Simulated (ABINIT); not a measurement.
# Ag2S (P2_1/c): G0W0 on several meshes in ABINIT

Wanted: mesh dependence and cost of G0W0 for Ag2S (P2_1/c).

Program: ABINIT 10.8.3. Level of theory: LDA and many-body steps on it, plane waves. Results are calculated unless marked as measured.

This is a report of a sequence of runs, with most program output left out.

### 1. The structure

It takes space group P2_1/c (No. 14, monoclinic). Conventional cell: a = 4.231 Å, b = 6.930 Å, c = 8.290 Å, α = 90.00°, β = 110.70°, γ = 90.00°. Nearest to Ag lie 3 S at 2.48 to 3.03 Å. Nearest to Ag lie 4 S at 2.55 to 2.99 Å. Nearest to S lie 7 Ag at 2.48 to 3.03 Å. Farther neighbours and most contacts between anions are not listed.

The cell and positions come from the Crystallography Open Database and are kept as given unless a step says otherwise.

### 2. Empty states on the mesh, 2×2×2 mesh, 501 bands

This step: ABINIT 10.8.3; DFT, LDA, plane waves, norm-conserving pseudopotentials.

The sums over transitions need many empty states on a uniform mesh; this step solves for them.

The input, run.abi:

```
acell 3*1.0 Angstrom
rprim 
  4.231000000000 0.000000000000 0.000000000000
  0.000000000000 6.930000000000 -0.000000000000
  -2.930223643900 -0.000000000000 7.755264427900
ntypat 2
znucl 47 16
natom 12
typat 1 1 1 1 1 1 1 1 2 2 2 2
xred 
  0.456200000000 0.983100000000 0.692500000000
  0.543800000000 0.483100000000 0.807500000000
  0.543800000000 0.016900000000 0.307500000000
  0.456200000000 0.516900000000 0.192500000000
  0.853500000000 0.678700000000 0.563800000000
  0.146500000000 0.178700000000 0.936200000000
  0.146500000000 0.321300000000 0.436200000000
  0.853500000000 0.821300000000 0.063800000000
  0.238800000000 0.762000000000 0.869400000000
  0.761200000000 0.262000000000 0.630600000000
  0.761200000000 0.238000000000 0.130600000000
  0.238800000000 0.738000000000 0.369400000000
pp_dirpath "pseudos"
pseudos "Ag.upf, S.upf"
ecut 39
ngkpt 2 2 2
nshiftk 1
shiftk 0 0 0
kptopt 1
chksymbreak 0
iscf -2
irdden 1
istwfk *1
nband 501
nbdbuf 44
tolwfr 1e-09
nstep 60
prtvol 0
indata_prefix "in"
outdata_prefix "out"
tmpdata_prefix "tmp"
```

Started as:

```
OMP_NUM_THREADS=2 mpirun -n 8 abinit run.abi > log
```

Run time: 9.4 min. Hardware: 8 MPI ranks of Arm Neoverse V1, shared host; peak memory 2.3 GiB.

This step gave:

```yaml
gap: 0.5989 eV
k_of_the_valence_top: 0, 0, 0
k_of_the_conduction_bottom: 0, 0, 0
least_direct_gap: 0.5989 eV
k_points_computed: 8
lowest_point_of_the_top_converged_band_above_the_valence_top: 70.9692 eV
```

On this mesh the gap is 0.599 eV.

The density comes from a self-consistent run that is not shown.

### 3. Screening, 2×2×2 mesh, 238 bands, screening to 114.3 eV

The RPA dielectric matrix is built and inverted for each q.

This step: RPA screening on LDA, plane waves, norm-conserving pseudopotentials.

run.abi, as its differences from that of step 2:

```diff
@@ -30,10 +30,11 @@
 chksymbreak 0
-iscf -2
-irdden 1
 istwfk *1
-nband 501
-nbdbuf 44
-tolwfr 1e-09
-nstep 60
-prtvol 0
+occopt 1
+irdwfk 1
+optdriver 3
+nband 238
+ecuteps 4.2
+inclvkb 2
+awtr 1
+symchi 1
 indata_prefix "in"
@@ -41 +42,2 @@
 tmpdata_prefix "tmp"
+gwmem 10
```

Started as:

```
OMP_NUM_THREADS=1 mpirun -n 16 abinit run.abi > log
```

Run time: 7.5 min. Hardware: 16 MPI ranks; peak memory 8.7 GiB.

Numbers from this step:

```
ε∞ with local fields, on this mesh, along the program's q direction : 30.53
the same without local fields                                       : 32.42
plasma frequency                                                    : 32.67 eV
plane waves in the screening matrix                                 : 631
```

Local fields lower ε∞ by 6 %. On a Γ-centred mesh this coarse the value itself is usually too large, while a short band sum pulls it down.

### 4. 2×2×2

The self-energy is evaluated for the states that the input lists, and the levels follow from it, in one-shot runs by the linearised quasiparticle equation.

This step: G0W0 on LDA, plane waves, norm-conserving pseudopotentials.

run.abi, as its differences from that of step 3:

```diff
@@ -33,8 +33,15 @@
 irdwfk 1
-optdriver 3
+optdriver 4
 nband 238
+gwcalctyp 0
+ecutsigx 39
+symsigma 1
+nkptgw 1
+kptgw 
+  0.0000000000 0.0000000000 0.0000000000
+bdgw 
+  87 90
 ecuteps 4.2
-inclvkb 2
-awtr 1
-symchi 1
+irdscr 1
+ppmodel 1
 indata_prefix "in"
```

It took 18 s on 16 MPI ranks; peak memory 5.9 GiB.

This step gave:

* G0W0 gap on the points computed: 0.9620 eV
* starting gap on the mesh: 0.5989 eV
* k of the valence top: 0, 0, 0
* k of the conduction bottom: 0, 0, 0
* Z at the valence top: 0.791
* Z at the conduction bottom: 0.797
* least direct G0W0 gap on the computed points: 0.9620 eV

The gap on the mesh goes from 0.60 eV to 0.96 eV, a correction of +0.36 eV.

### 5. Empty states on the mesh, 2×1×1 mesh, 260 bands

This step: DFT, LDA, plane waves, norm-conserving pseudopotentials.

run.abi, as its differences from that of step 4:

```diff
@@ -25,3 +25,3 @@
 ecut 39
-ngkpt 2 2 2
+ngkpt 2 1 1
 nshiftk 1
@@ -30,18 +30,10 @@
 chksymbreak 0
+iscf -2
+irdden 1
 istwfk *1
-occopt 1
-irdwfk 1
-optdriver 4
-nband 238
-gwcalctyp 0
-ecutsigx 39
-symsigma 1
-nkptgw 1
-kptgw 
-  0.0000000000 0.0000000000 0.0000000000
-bdgw 
-  87 90
-ecuteps 4.2
-irdscr 1
-ppmodel 1
+nband 260
+nbdbuf 22
+tolwfr 1e-09
+nstep 60
+prtvol 0
 indata_prefix "in"
@@ -49,2 +41 @@
 tmpdata_prefix "tmp"
-gwmem 10
```

Started as:

```
OMP_NUM_THREADS=8 mpirun -n 2 abinit run.abi > log
```

Elapsed: 2 min, on 2 MPI ranks; peak memory 0.42 GiB; 12 min of CPU time.

This step gave:

| Property | Result |
| --- | --- |
| gap | 0.5989 eV |
| k of the valence top | 0, 0, 0 |
| k of the conduction bottom | 0, 0, 0 |
| least direct gap | 0.5989 eV |
| k points computed | 2 |
| lowest point of the top converged band, above the valence top | 37.39 eV |

On this mesh the gap is 0.599 eV.

### 6. Screening, 2×1×1 mesh, 238 bands, screening to 114.3 eV

This step: RPA screening on LDA, plane waves, norm-conserving pseudopotentials.

run.abi, as its differences from that of step 5:

```diff
@@ -30,10 +30,11 @@
 chksymbreak 0
-iscf -2
-irdden 1
 istwfk *1
-nband 260
-nbdbuf 22
-tolwfr 1e-09
-nstep 60
-prtvol 0
+occopt 1
+irdwfk 1
+optdriver 3
+nband 238
+ecuteps 4.2
+inclvkb 2
+awtr 1
+symchi 1
 indata_prefix "in"
```

Started as:

```
OMP_NUM_THREADS=1 mpirun -n 16 abinit run.abi > log
```

Elapsed: 72 s, on 16 MPI ranks; peak memory 9.7 GiB; 19 min of CPU time.

Numbers from this step:

```
ε∞ with local fields, on this mesh, along the program's q direction : 53.99
the same without local fields                                       : 64.32
plasma frequency                                                    : 32.67 eV
plane waves in the screening matrix                                 : 631
```

### 7. 2×1×1

This step: G0W0 on LDA, plane waves, norm-conserving pseudopotentials.

run.abi, as its differences from that of step 6:

```diff
@@ -33,8 +33,15 @@
 irdwfk 1
-optdriver 3
+optdriver 4
 nband 238
+gwcalctyp 0
+ecutsigx 39
+symsigma 1
+nkptgw 1
+kptgw 
+  0.0000000000 0.0000000000 0.0000000000
+bdgw 
+  87 90
 ecuteps 4.2
-inclvkb 2
-awtr 1
-symchi 1
+irdscr 1
+ppmodel 1
 indata_prefix "in"
```

Elapsed: 8.4 s, on 16 MPI ranks; peak memory 3.1 GiB.

Numbers from this step:

```yaml
g0w0_gap_on_the_points_computed: 0.9330 eV
starting_gap_on_the_mesh: 0.5989 eV
k_of_the_valence_top: 0, 0, 0
k_of_the_conduction_bottom: 0, 0, 0
z_at_the_valence_top: 0.773
z_at_the_conduction_bottom: 0.777
least_direct_g0w0_gap_on_the_computed_points: 0.9330 eV
```

Against G0W0 in ABINIT (2×2×2 mesh, 238 bands, screening to 114.3 eV, Godby-Needs plasmon pole), the gap moves by −0.029 eV.

### 8. Empty states on the mesh, 4×2×2 mesh, 260 bands

This step: DFT, LDA, plane waves, norm-conserving pseudopotentials.

run.abi, as its differences from that of step 7:

```diff
@@ -25,3 +25,3 @@
 ecut 39
-ngkpt 2 1 1
+ngkpt 4 2 2
 nshiftk 1
@@ -30,18 +30,10 @@
 chksymbreak 0
+iscf -2
+irdden 1
 istwfk *1
-occopt 1
-irdwfk 1
-optdriver 4
-nband 238
-gwcalctyp 0
-ecutsigx 39
-symsigma 1
-nkptgw 1
-kptgw 
-  0.0000000000 0.0000000000 0.0000000000
-bdgw 
-  87 90
-ecuteps 4.2
-irdscr 1
-ppmodel 1
+nband 260
+nbdbuf 22
+tolwfr 1e-09
+nstep 60
+prtvol 0
 indata_prefix "in"
```

Started as:

```
OMP_NUM_THREADS=1 mpirun -n 12 abinit run.abi > log
```

Run time: 4.9 min. Hardware: 12 MPI ranks; peak memory 2.2 GiB.

Numbers from this step:

```
gap                                                           : 0.5989 eV
k of the valence top                                          : 0, 0, 0
k of the conduction bottom                                    : 0, 0, 0
least direct gap                                              : 0.5989 eV
k points computed                                             : 12
lowest point of the top converged band, above the valence top : 36.92 eV
```

On this mesh the gap is 0.599 eV.

### 9. Screening, 4×2×2 mesh, 238 bands, screening to 114.3 eV

This step: RPA screening on LDA, plane waves, norm-conserving pseudopotentials.

run.abi, as its differences from that of step 8:

```diff
@@ -30,10 +30,11 @@
 chksymbreak 0
-iscf -2
-irdden 1
 istwfk *1
-nband 260
-nbdbuf 22
-tolwfr 1e-09
-nstep 60
-prtvol 0
+occopt 1
+irdwfk 1
+optdriver 3
+nband 238
+ecuteps 4.2
+inclvkb 2
+awtr 1
+symchi 1
 indata_prefix "in"
@@ -41 +42,2 @@
 tmpdata_prefix "tmp"
+gwmem 10
```

Started as:

```
OMP_NUM_THREADS=1 mpirun -n 16 abinit run.abi > log
```

Wall time 15 min (16 MPI ranks); peak memory 10 GiB; 3.9 h of CPU time.

This step gave:

```
ε∞ with local fields, on this mesh, along the program's q direction : 21.51
the same without local fields                                       : 22.60
plasma frequency                                                    : 32.67 eV
plane waves in the screening matrix                                 : 631
```

### 10. 4×2×2

This step: G0W0 on LDA, plane waves, norm-conserving pseudopotentials.

run.abi, as its differences from that of step 9:

```diff
@@ -33,8 +33,15 @@
 irdwfk 1
-optdriver 3
+optdriver 4
 nband 238
+gwcalctyp 0
+ecutsigx 39
+symsigma 1
+nkptgw 1
+kptgw 
+  0.0000000000 0.0000000000 0.0000000000
+bdgw 
+  87 90
 ecuteps 4.2
-inclvkb 2
-awtr 1
-symchi 1
+irdscr 1
+ppmodel 1
 indata_prefix "in"
```

Elapsed: 24 s, on 16 MPI ranks; peak memory 7.8 GiB.

This step gave:

```yaml
g0w0_gap_on_the_points_computed: 1.022 eV
starting_gap_on_the_mesh: 0.5989 eV
k_of_the_valence_top: 0, 0, 0
k_of_the_conduction_bottom: 0, 0, 0
least_direct_g0w0_gap_on_the_computed_points: 1.022 eV
```

Against G0W0 in ABINIT (2×2×2 mesh, 238 bands, screening to 114.3 eV, Godby-Needs plasmon pole), the gap moves by +0.060 eV.

### 11. Side by side

Times are wall times on 16 MPI ranks of Arm Neoverse V1, shared host, good to a factor of about two. A run's time includes the screening step that it read.

```
  run   mesh  bands  screening cutoff (eV)  DFT gap (eV)  gap on the mesh (eV)  direct (eV)  ε∞ used     time
2×2×2  2×2×2    238                  114.3         0.599                 0.962        0.962    30.53  7.8 min
2×1×1  2×1×1    238                  114.3         0.599                 0.933        0.933    53.99     80 s
4×2×2  4×2×2    238                  114.3         0.599                 1.022        1.022    21.51   15 min
```

### 12. What came out

| Item | Value |
| --- | --- |
| 2×2×2 | 0.962 eV |
| 2×1×1 | 0.933 eV |
| 4×2×2 | 1.022 eV |
| known limits | not at the basis limit; mesh may overstate the screening; d shell near the gap, gap tends to lie low; no spin-orbit coupling; coarse k mesh |

**Reading.** 2×1×1: −0.029 eV against 2×2×2. 4×2×2: +0.060 eV against 2×2×2. Bands and cutoff are finite, so the gap is not at the basis limit. The miss can reach some tenths of an eV and take either sign; the mesh is an error of its own. In the G0W0 runs levels were corrected at 1 k point alone, so a gap called «on the mesh» is the least over those, and an edge elsewhere would be missed. The 2×2×2 mesh is coarse for this cell, which bears on the long-range parts of exchange and screening. For the LDA start: The RPA ε∞ on this mesh reaches over 25; with a narrow direct gap a coarse mesh can overstate it, and the correction is then too small. A d shell, filled or nearly so, lies near the gap. One-shot GW converges very slowly in bands there, not always from below, and on a semilocal start the gap tends to come out low; starts rich in exact exchange can overshoot instead. The many-body steps are scalar-relativistic: spin-orbit coupling is not in them.

[Paths, hosts, dates, memory and timing lines, banners, echoed tables and standing remarks are left out of the program output.]

[Logs are printed without paths, hosts, clocks, repeated set-up lines and the standing remarks that a program may print on its own settings, such as how far it seeks lower states.]

[Runs of the session that timed out or met a known fault of the program may be left out.]

[Hosts, paths, dates, database ids (printed as entryN), source tags and the programs' standing remarks are cut or masked in the printed files.]

[G0W0 gaps are taken among the corrected bands and points alone; a level outside them can change the order at an edge.]

[Where the unnamed code stands beside ABINIT at settings called matched, ABINIT's density can come from a denser mesh and the files from another edition; pairs whose starting gaps differed by over 0.03 eV were left out, so agreement reads better than it is.]
